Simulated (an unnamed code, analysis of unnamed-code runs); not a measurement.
# V_S (site 1) in SrAl2S4 (Cccm), charge 0, part 2 of 2

Wanted: the geometry of V_S (site 1) at charge 0 in SrAl2S4 (Cccm), and the states that it brings. We take a cell of 56 host atoms with 1 S taken out.

unnamed code; plane-wave PAW DFT, PBEsol; relaxation and single points of a defect supercell.

So far: The starting structure; Geometry, PBEsol.

## Step 3: Single point on the relaxed structure

Level of this step: plane-wave PAW DFT, PBEsol; single point of a neutral defect supercell on the structure relaxed with PBEsol (unnamed code).

This run also reports how far each state near the gap is spread.

The input, q0.point/input.yaml:

```yaml
crystal:
  checkpoint: "../q0.relax_smeared.run"
  host: checkpoint
basis:
  ecutwfc: 420
  xc_grid: 2
hamiltonian:
  xc: pbesol
kpoints:
  mp_grid: { grid: [1, 1, 1] }
scf:
  occupations: { method: fermi_dirac, width: 0.01 }
  max_iter: 60
output:
  forces: true
  eigenvalues: true
  charged_corrections:
    epsilon: [5.15, 4.65, 4.64]
    static_epsilon: [9.32, 8.46, 7.92]
    defect_position: [0.323636, 0.676364, 0.591067]
  eigenstates: { localisation: true }
  populations: true
  band_densities: [{ bands: [v1, v1] }, { bands: [c1, c1] }]
  write_density: true
  write_potential: true
  volumetric_format: npy
  elf: true
checkpoint:
  read: "../q0.relax_smeared.run"
  write: "../q0.point.run"
  compress: false
  write_wavefunctions: false
  write_every: 100000
```

Command:

```sh
$ dft run input.yaml --threads 4 --pin off --max-ram 7536MiB --backend cpu --events-out ev --progress --plain --runs-dir out
```

Numbers of over 12 decimals in the logs are rounded to 6 here.

Log:

```text
[...]
crystal.checkpoint: the structure is that of <dir>, a `relax` run, at its step 7: its result, under pbesol at a charge of 0 e; 55 atoms read, 0 with a starting moment; crystal.structure_sha256 for this input is
[...]
Crystal: 55 atoms, lattice volume = 1277.713 Å³
Basis set: ecut = 420 eV, 24919 PW (Γ), exchange–correlation on 200×162×160 points (8 copies of the dense FFT grid, shifted against one another)
Bands: 212, of which v1, the nominal top of the filled ones, is band 157 counted from 1 (156 counted from 0)
Symmetry: 1 space group operations
[...]
k-points: 1
[...]
SCF iter   1: F=—  HF=-63841.189934 eV  |F-HF|=—  |Δ(HF+E_count)|=         —  Δρ=1.14e-6  dr2=2.55e-8  ethr=2.57e-11  ⟨swp⟩=5.0  Hψ=527  notcnv=0
[...]
SCF iter   2: F=-63841.189934 eV  HF=-63841.189934 eV  |F-HF|=1.59e-8  |Δ(HF+E_count)|=   1.58e-8  Δρ=6.77e-7  dr2=9.42e-9  ethr=8.11e-12  ⟨swp⟩=8.0  Hψ=1212  notcnv=0
SCF 1 converged in 2 iterations: F = -63841.189934 eV  dr2 = 9.42e-9
[...]
SCF converged after 2 iterations
Free energy (F): -63841.189934 eV
[...]
Internal energy: -63841.189934 eV  (E = F + TS)
E sigma→0 (E₀):  -63841.189934 eV
Fermi energy:    6.557679 eV
[...]
--- Forces (eV/Å), atoms counted from 1 ---
  atom   1  Sr    -0.00026104    -0.00033342     0.00117406
  atom   2  Sr     0.00208461     0.00098132     0.00211835
  [... 3 atoms left out ...]
  atom   6  Sr     0.00220291    -0.00036296    -0.00289662
  [... 3 atoms left out ...]
  atom  10  Al     0.00313663    -0.00850130    -0.00011365
  [... 1 atom left out ...]
  atom  12  Al    -0.00079842     0.00201403    -0.00007749
  atom  13  Al    -0.00560061    -0.00734473    -0.00015827
  [... 14 atoms left out ...]
  atom  28  S      0.00008422     0.00029201     0.00018093
  atom  29  S     -0.00235919    -0.00193667    -0.00007875
  atom  30  S      0.00136892     0.00084202     0.00005794
  [... 14 atoms left out ...]
  atom  45  S     -0.00302614     0.00238358     0.00081552
  [... 9 atoms left out ...]
  atom  55  S     -0.00264223     0.00236268    -0.00086670
  max |Σ_I F_I| component: 9.96e-6 eV/Å
--- Band table (eV) ---
[...]
--- Löwdin populations: 55 sites ---
  site symbol       q [e]
     0     Sr      8.3181
     1     Sr      8.3106
  [... 3 atoms left out ...]
     5     Sr      8.3106
  [... 3 atoms left out ...]
     9     Al      2.7486
  [... 1 atom left out ...]
    11     Al      2.4553
    12     Al      2.7279
  [... 14 atoms left out ...]
    27      S      6.6067
    28      S      6.5907
    29      S      6.5801
  [... 14 atoms left out ...]
    44      S      6.5676
  [... 9 atoms left out ...]
    54      S      6.5676
  spilling = 0.012407 (of n_electrons = 314.000000)
--- Band densities, each state counted as filled ---
  window                                       electrons  max residual (eV)  cut levels
  bands: [v1, v1]                               2.000000             2.4e-9           0
  bands: [c1, c1]                               2.000000             3.7e-5           0
```

Wall time 5.4 s (4 threads of Arm Neoverse V2, shared host); peak memory 1.3 GiB.

From eigenstates.tsv, first k-point; energies on the run's zero. The participation number counts the atoms that a state is spread over, of 55; bands count from 0.

```
spin  band  energy (eV)  occupation  participation  largest share on  share
both   151        4.109        2.00           27.7               S26   0.09
both   152        4.128        2.00           17.7               S26   0.11
both   153        4.199        2.00           20.2               S44   0.07
both   154        4.239        2.00           19.5               S32   0.07
both   155        4.246        2.00           18.5               S28   0.10
both   156        5.186        2.00            6.1              Al13   0.27
both   157        7.929        0.00           10.0              Al13   0.22
both   158        8.130        0.00           39.7               Sr4   0.05
both   159        8.204        0.00           38.7               Al9   0.07
both   160        8.278        0.00           43.0               Sr3   0.04
both   161        8.395        0.00           15.0              Al13   0.16
```

Under PBEsol at the zone centre alone, the highest filled state is spread over 6 of 55 atoms, and the lowest empty one, 2.74 eV above it, is spread over 10 of 55 atoms.

Valence electrons by atom (Löwdin), nearest atoms first, with the excess over far atoms of the same element, which can also hold differences between inequivalent host sites (the log counts sites from 0):

```
atom  distance from the centre (Å)  electrons  excess
Al13                          2.02      2.728   0.275
Al10                          2.18      2.749   0.295
 Sr6                          3.11      8.311  -0.005
 Sr2                          3.12      8.311  -0.005
 S29                          3.18      6.591   0.019
 S28                          3.54      6.607   0.035
 S30                          3.65      6.580   0.009
 S55                          3.69      6.568  -0.004
```

Smooth density of the highest filled band in the ab plane at fractional z = 0.591, through the centre, with atoms of Sr and Al and S within 0.45 Å of it.

Values in Å⁻³, 13 rows by 16 columns, each cell a mean:
```
0.00 0.00 0.00 0.00 0.00 0.00 0.00 0.00 0.00 0.00 0.00 0.00 0.00 0.00 0.00 0.00
0.00 0.00 0.01 0.03 0.01 0.00 0.00 0.00 0.00 0.00 0.00 0.00 0.00 0.00 0.00 0.00
0.00 0.00 0.02 0.11 0.06 0.02 0.00 0.00 0.00 0.00 0.00 0.00 0.00 0.00 0.00 0.00
0.00 0.00 0.01 0.09 0.10 0.04 0.01 0.00 0.00 0.00 0.00 0.00 0.00 0.00 0.00 0.00
0.00 0.00 0.00 0.02 0.06 0.04 0.01 0.00 0.00 0.00 0.00 0.00 0.00 0.00 0.00 0.00
0.00 0.00 0.00 0.00 0.01 0.02 0.01 0.00 0.00 0.00 0.00 0.00 0.00 0.00 0.00 0.00
0.00 0.00 0.00 0.00 0.00 0.00 0.00 0.00 0.00 0.00 0.00 0.00 0.00 0.00 0.00 0.00
0.00 0.00 0.00 0.00 0.00 0.00 0.00 0.00 0.00 0.00 0.00 0.00 0.00 0.00 0.00 0.00
0.00 0.00 0.00 0.00 0.00 0.00 0.00 0.00 0.00 0.00 0.00 0.00 0.00 0.00 0.00 0.00
0.00 0.00 0.00 0.00 0.00 0.00 0.00 0.00 0.00 0.00 0.00 0.00 0.00 0.00 0.00 0.00
0.00 0.00 0.00 0.00 0.00 0.00 0.00 0.00 0.00 0.00 0.00 0.00 0.00 0.00 0.00 0.00
0.00 0.00 0.00 0.00 0.00 0.00 0.00 0.00 0.00 0.00 0.00 0.00 0.00 0.00 0.00 0.00
0.00 0.00 0.01 0.00 0.00 0.00 0.00 0.00 0.00 0.00 0.00 0.00 0.00 0.00 0.00 0.00
```
Columns run along a (14.7 Å), rows up along b (12.0 Å). Atoms in or near the plane, at fractional coordinates: Sr at (0.37, 0.88), Sr at (0.88, 0.37), Al at (0.13, 0.87), Al at (0.62, 0.38), Al at (0.13, 0.37), Al at (0.63, 0.87), S at (0.82, 0.18), S at (0.34, 0.16), S at (0.84, 0.66).

Smooth density of the lowest empty band in the ab plane at fractional z = 0.591, through the centre, with atoms of Sr and Al and S within 0.45 Å of it.

Ten steps, logarithmic in the rise over the least value, from '0' (0.000 Å⁻³) to '9' (0.081 Å⁻³), each cell a mean:
```
00001222221233101110000000000000000000000
00134566542111214431000000000000000000000
00245678986543202442100000000000000000000
00145668998765421222100000000000000000000
00025678999865431332000000000000000000000
00002567898765421123210000000000000000000
00000134566543210001210000000000111000000
00000001111110000000100000000000111100000
00000000012333322110000000000000000000000
00000100013445543321000011100000000000000
00000110002345554432100011110000000000000
00000000001234444432100000100011210000000
01111000000012334332100000000001233101100
01121100000001223322100000000000245412211
00111110000000111221100000000000013423321
00001000000000001111000010000000000002320
11000000000000000111000000000000000111101
33210000001100000000000000000011110000012
34432000001221000000000000000013322100002
13443100000121000000000000000002333320000
00222100000000000000000000000000244431000
11122222211100000000000000000000013331000
11245665433221000000000000000000000000000
01123566543332000000000001100000000000000
```
Columns run along a (14.7 Å), rows up along b (12.0 Å). Atoms in or near the plane, at fractional coordinates: Sr at (0.37, 0.88), Sr at (0.88, 0.37), Al at (0.13, 0.87), Al at (0.62, 0.38), Al at (0.13, 0.37), Al at (0.63, 0.87), S at (0.82, 0.18), S at (0.34, 0.16), S at (0.84, 0.66).

Valence density in the ab plane at fractional z = 0.591, through the centre, with atoms of Sr and Al and S within 0.45 Å of it. It is the smooth field of the valence electrons, not physical close to the nuclei.

Values in e/Å³, 13 rows by 16 columns, each cell a mean:
```
0.1 0.2 0.3 0.2 0.1 1.0 0.7 0.1 0.1 0.2 0.3 0.2 0.0 0.0 0.0 0.0
0.1 0.1 0.1 0.1 0.1 1.1 2.4 0.7 0.1 0.2 0.1 0.1 0.0 0.0 0.0 0.0
0.0 0.1 0.1 0.2 0.1 0.1 1.1 0.8 0.1 0.1 0.1 0.3 0.3 0.1 0.0 0.0
0.1 0.1 0.1 0.2 0.1 0.0 0.0 0.1 0.1 0.1 0.1 0.3 0.9 0.7 0.1 0.0
0.2 0.4 0.2 0.1 0.1 0.0 0.0 0.0 0.2 0.5 0.2 0.1 0.6 0.9 0.6 0.1
0.1 0.6 0.7 0.2 0.0 0.0 0.0 0.0 0.1 0.7 0.8 0.2 0.1 0.5 0.5 0.1
0.1 0.2 0.5 0.2 0.0 0.0 0.0 0.0 0.1 0.3 0.6 0.3 0.1 0.3 0.2 0.1
0.1 0.2 0.2 0.1 0.0 0.0 0.0 0.0 0.1 0.1 0.2 0.1 0.1 1.3 1.6 0.2
0.1 0.2 0.1 0.2 0.1 0.0 0.0 0.0 0.0 0.1 0.1 0.2 0.2 0.6 2.2 1.1
0.1 0.1 0.1 0.3 0.7 0.3 0.0 0.0 0.0 0.1 0.1 0.4 0.8 0.5 0.4 0.4
0.1 0.2 0.1 0.1 0.8 0.8 0.4 0.0 0.1 0.2 0.1 0.2 0.8 0.8 0.4 0.1
0.1 0.6 0.5 0.1 0.3 0.9 0.7 0.1 0.2 0.7 0.5 0.1 0.2 0.8 0.6 0.1
0.1 0.4 0.8 0.3 0.1 0.2 0.3 0.1 0.1 0.4 0.8 0.2 0.0 0.1 0.1 0.1
```
Columns run along a (14.7 Å), rows up along b (12.0 Å). Atoms in or near the plane, at fractional coordinates: Sr at (0.37, 0.88), Sr at (0.88, 0.37), Al at (0.13, 0.87), Al at (0.62, 0.38), Al at (0.13, 0.37), Al at (0.63, 0.87), S at (0.82, 0.18), S at (0.34, 0.16), S at (0.84, 0.66).

From the caveats of place-levels on the PBEsol run of this state at the zone centre alone, each cut to its opening words:

- charge 0: its only k-point is the zone centre, where a defect's energies can be off by tenths of an eV or more

## Step 4: Summary of results

```
charge                                                                 : 0
total moment                                                           : none, the run has no spin polarisation
energy gained in the first finished relaxation of this state as set up : 0.99 eV, from the randomly displaced start
largest displacement from the ideal sites                              : 0.26 Å
atoms nearest to the centre                                            : Al 2.02, Al 2.18, Sr 3.11, Sr 3.12, S 3.18, S 3.54 Å
highest filled state at the first k-point                              : spread over 6 of 55 atoms
lowest empty state at the first k-point                                : 2.74 eV above it, spread over 10 of 55 atoms
```

At charge 0 the cell relaxes by 0.99 eV from its start (a figure that depends in part on that start) in its first finished relaxation; after the last one (PBEsol) atoms stand up to 0.26 Å from the ideal sites; at the first k-point the highest filled state is spread over 6 of 55 atoms and the lowest empty one lies 2.74 eV above it. place-levels (PBEsol) holds charge 0 at 0 μB, and puts (+1/0) at 1.26 eV above the valence top, with a gap of 3.80 eV. The energy fell by 0.992 eV from the randomly displaced start; against the sites as typed, Al13 ends farthest off, by 0.26 Å, once the mean shift is taken out. Keep in mind: sampling at the zone centre alone can move energies of charged and open-shell states by tenths of an eV or more in cells of this size; PBEsol makes the gap too small and tends to spread out bound carriers.

[Logs are printed without paths, hosts, clocks, repeated set-up lines and the standing remarks that a program may print on its own settings, such as how far it seeks lower states.]

[Hosts, paths, dates, database ids (printed as entryN), source tags and the programs' standing remarks are cut or masked in the printed files.]

[A defect's name tells the site on which it was built; relaxed atoms can leave that site.]

[For some hosts the program warned that the k-mesh of the response run may be too coarse for force constants and the static dielectric constant; such warnings are not shown here.]
